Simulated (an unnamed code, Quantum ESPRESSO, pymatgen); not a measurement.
# Which functional reproduces the cell of K2CaC2O6 (Butschliite)?, part 2 of 2

A determination of K2CaC2O6 (Butschliite) (doi:10.1107/S0108270184007721, 1984; from the Crystallography Open Database) has the symmetry R-3m by its coordinates and, in the standard setting, a = 5.3822 Å, c = 18.1560 Å; the temperature isn't stated. Of 2 other database entries left by a screen for date, conditions and known doubts (one for each paper, copies merged, outliers from papers on other subjects dropped), 2 agree within 0.3 % on the edges; their volumes differ by -0.3 to +0.2 %. The calculations give a static lattice, without the thermal and zero-point expansion that the measured cell holds, so a cell somewhat smaller than measured can be the better one. How near does each level of theory come, and at what cost?

Plane-wave DFT relaxations.

So far, conv a (Å): step 2 (PBEsol, the base run) 5.36; step 3 (LDA) 5.29.

### Step 4. PBEsol (QE, GBRV)

Level of this step: DFT, PBEsol, plane waves, GBRV 1.5 ultrasoft potentials, scalar-relativistic, no spin, cell and ions relaxed at zero pressure, no thermal or zero-point expansion (Quantum ESPRESSO).

PBEsol is run once more in Quantum ESPRESSO, as an independent check.

Input file pw.in:

```
&control
  calculation = 'vc-relax'
  pseudo_dir = './'
  outdir = './tmp'
  disk_io = 'none'
  tstress = .true.
  tprnfor = .true.
  forc_conv_thr = 3.89e-04
  etot_conv_thr = 1.0e-4
  nstep = 60
/
&system
  ibrav = 0
  nat = 11
  ntyp = 4
  ecutwfc = 40
  ecutrho = 240
  occupations = 'smearing'
  smearing = 'fd'
  degauss = 0.00367
/
&electrons
  conv_thr = 5.5e-08
  mixing_beta = 0.4
  electron_maxstep = 120
/
&ions
/
&cell
  press_conv_thr = 0.15
/
ATOMIC_SPECIES
  K 39.098 k_pbesol_v1.4.uspp.F.UPF
  Ca 40.078 ca_pbesol_v1.uspp.F.UPF
  C 12.011 c_pbesol_v1.2.uspp.F.UPF
  O 15.999 o_pbesol_v1.2.uspp.F.UPF
CELL_PARAMETERS angstrom
  2.69110000 1.55370731 6.05200000
  -2.69110000 1.55370731 6.05200000
  0.00000000 -3.10741462 6.05200000
ATOMIC_POSITIONS crystal
  K 0.20927000 0.20927000 0.20927000
  K 0.79073000 0.79073000 0.79073000
  Ca 0.00000000 0.00000000 0.00000000
  C 0.58831000 0.58831000 0.58831000
  C 0.41169000 0.41169000 0.41169000
  O 0.72528000 0.31200000 0.72528000
  O 0.72528000 0.72528000 0.31200000
  O 0.31200000 0.72528000 0.72528000
  O 0.27472000 0.68800000 0.27472000
  O 0.68800000 0.27472000 0.27472000
  O 0.27472000 0.27472000 0.68800000
K_POINTS automatic
  6 6 6 0 0 0
```

Launch:

```bash
$ OMP_NUM_THREADS=1 mpirun -n 4 pw.x -nk 4 -in pw.in > pw.x.log
```

Numbers of over 12 decimals in the logs are rounded to 6 here.

What it wrote:

```text
Program PWSCF v.7.5 starts

     This program is part of the open-source Quantum ESPRESSO suite
     for quantum simulation of materials; please cite
         "P. Giannozzi et al., J. Phys.:Condens. Matter 21 395502 (2009);
         "P. Giannozzi et al., J. Phys.:Condens. Matter 29 465901 (2017);
         "P. Giannozzi et al., J. Chem. Phys. 152 154105 (2020);
          URL
     in publications or presentations arising from this work. More details at

[...]
0.00000000  -0.00000428  -0.00000000            0.00       -0.63       -0.00
  -0.00000000  -0.00000000  -0.00000719           -0.00       -0.00       -1.06

     Message from routine punch:
     Nothing written, as per user request (disk_io='none')

     [... timings left out ...]
=------------------------------------------------------------------------------=
   JOB DONE.
=------------------------------------------------------------------------------=
[key lines of the parts left out:]
!    total energy              =    -405.80000340 Ry
the Fermi energy is     7.5508 ev
convergence has been achieved in  15 iterations
```

Conventional cell: a = 5.3567 Å (-0.47 %), c = 17.9041 Å (-1.39 %); volume 13.483 Å³ an atom.

PBEsol (QE, GBRV): volume error -2.3 %, against -1.4 % for PBEsol; the edges move by 0.73 % at most; the session doesn't test why, and the cutoff of that run wasn't checked.

### Step 5. PBEsol-D3(BJ)

Semilocal functionals miss long-range dispersion, so an attractive term is added, which should shrink the cell.

Input file input.yaml:

```yaml
crystal:
  lattice:
    - [2.6911, 1.5537073094, 6.052]
    - [-2.6911, 1.5537073094, 6.052]
    - [0.0, -3.1074146188, 6.052]
  atoms:
    - { symbol: K, position: [0.20927, 0.20927, 0.20927] }
    - { symbol: K, position: [0.79073, 0.79073, 0.79073] }
    - { symbol: Ca, position: [0.0, 0.0, 0.0] }
    - { symbol: C, position: [0.58831, 0.58831, 0.58831] }
    - { symbol: C, position: [0.41169, 0.41169, 0.41169] }
    - { symbol: O, position: [0.72528, 0.312, 0.72528] }
    - { symbol: O, position: [0.72528, 0.72528, 0.312] }
    - { symbol: O, position: [0.312, 0.72528, 0.72528] }
    - { symbol: O, position: [0.27472, 0.688, 0.27472] }
    - { symbol: O, position: [0.688, 0.27472, 0.27472] }
    - { symbol: O, position: [0.27472, 0.27472, 0.688] }
kpoints:
  mp_grid: { grid: [6, 6, 6] }
scf:
  occupations: { method: fermi_dirac, width: 0.05 }
hamiltonian:
  xc: pbesol
  pseudopotentials: { kind: paw, paw: { folder: soft_1 }, xc_functional: pbe }
  dispersion: d3bj
relax:
  f_tol: 0.01
  max_steps: 60
  cell: { stress_tol: 0.02 }
output:
  forces: true
  stress: true
```

Launch:

```bash
$ dft run input.yaml --threads 4 --pin off --max-ram 8192MiB --backend cpu --events-out ev --progress --plain --runs-dir out
```

What it wrote:

```text
[...]
Crystal: 11 atoms, lattice volume = 151.827 Å³
Basis set: ecut = 420 eV, 2979 PW (Γ), exchange–correlation on 96×96×96 points (8 copies of the dense FFT grid, shifted against one another)
Bands: 47, of which v1, the nominal top of the filled ones, is band 36 counted from 1 (35 counted from 0)
Symmetry: 12 space group operations
[...]
k-points: 32 of 216
[...]
- { symbol: C, position: [0.586754, 0.586754, 0.586754] }
    - { symbol: C, position: [0.413246, 0.413246, 0.413246] }
    - { symbol: O, position: [0.725856, 0.307139, 0.725856] }
    - { symbol: O, position: [0.725856, 0.725856, 0.307139] }
    - { symbol: O, position: [0.307139, 0.725856, 0.725856] }
    - { symbol: O, position: [0.274144, 0.692861, 0.274144] }
    - { symbol: O, position: [0.692861, 0.274144, 0.274144] }
    - { symbol: O, position: [0.274144, 0.274144, 0.692861] }
[key lines of the parts left out:]
SCF converged after 5 iterations
Free energy (F): -8693.340953 eV
Fermi energy:    7.292412 eV
P = ⅓ Tr σ = -0.0091 GPa (-0.091 kbar)
```

Elapsed: 38 s, on 4 threads; peak memory 0.63 GiB.

Conventional cell: a = 5.3367 Å (-0.84 %), c = 17.6034 Å (-3.04 %); volume 13.157 Å³ an atom.

PBEsol-D3(BJ): volume error -4.7 %, against -1.4 % for PBEsol; the edges move by 2.40 % at most.

### Step 6. Side by side

```tsv
run	Δa (%)	Δc (%)	c/a	ΔV (%)	largest atom shift from the start (Å)	wall time
PBEsol	-0.35	-0.66	3.3628	-1.4	0.013	29 s
LDA	-1.78	-4.14	3.2924	-7.5	0.040	38 s
PBEsol (QE, GBRV)	-0.47	-1.39	3.3424	-2.3	0.019	–
PBEsol-D3(BJ)	-0.84	-3.04	3.2985	-4.7	0.027	38 s
```

The measured c/a is 3.3733. Shifts are changes of fractional coordinates times the final cell. The unnamed code times are on 4 threads of Arm Neoverse V1, shared host.

### Step 7. Summary of results

```yaml
measured_volume: 13.802 Å³ an atom
range_over_the_levels_shown_base_settings: -7.5 to -1.4 %
a_pbesol: 5.3635 Å (measured 5.3822 Å)
c_pbesol: 18.0362 Å (measured 18.1560 Å)
```

**Reading.** Among the levels shown here at base settings, second runs of a level in another program or with other potentials apart, nearest the measured volume is PBEsol (-1.4 %) and furthest LDA (-7.5 %). Thermal and zero-point motion add to the measured volume, from a few tenths of a percent in stiff or open networks to a few percent in soft salts, soft metals and crystals of the lightest elements, and a static lattice lacks it, so the fair target lies somewhat below the measured value, by an amount that wasn't calculated. The other entries differ from the reference by up to 0.3 % in volume. The order among levels that lie close together is therefore not settled, and convergence was looked at for the base level at most. PBEsol adds 6.2 points of volume to LDA, and both lie below the measurement. Dispersion changes the volume by -3.3 points in PBEsol-D3(BJ). PBEsol (QE, GBRV) lands -1.0 points from the PBEsol run in the unnamed code (single edges by up to 0.7 %); the session doesn't test why, and the cutoff of that run wasn't checked. No denser mesh or higher cutoff was run at the base level, so convergence in that isn't shown. Among the unnamed-code levels shown, wall times run from 29 s (PBEsol) to 38 s (LDA); they depend on the number of relaxation steps and on a shared host as well as on the functional. The series held 2 more runs that this account leaves out, of which 1 didn't finish. A further level at base settings is among them, so «nearest», «furthest» and the ranges hold for the levels shown alone.

[Logs are printed without paths, hosts, clocks, repeated set-up lines and the standing remarks that a program may print on its own settings, such as how far it seeks lower states.]

[Hosts, paths, dates, database ids (printed as entryN), source tags and the programs' standing remarks are cut or masked in the printed files.]

[Quantum ESPRESSO's closing line is left out.]
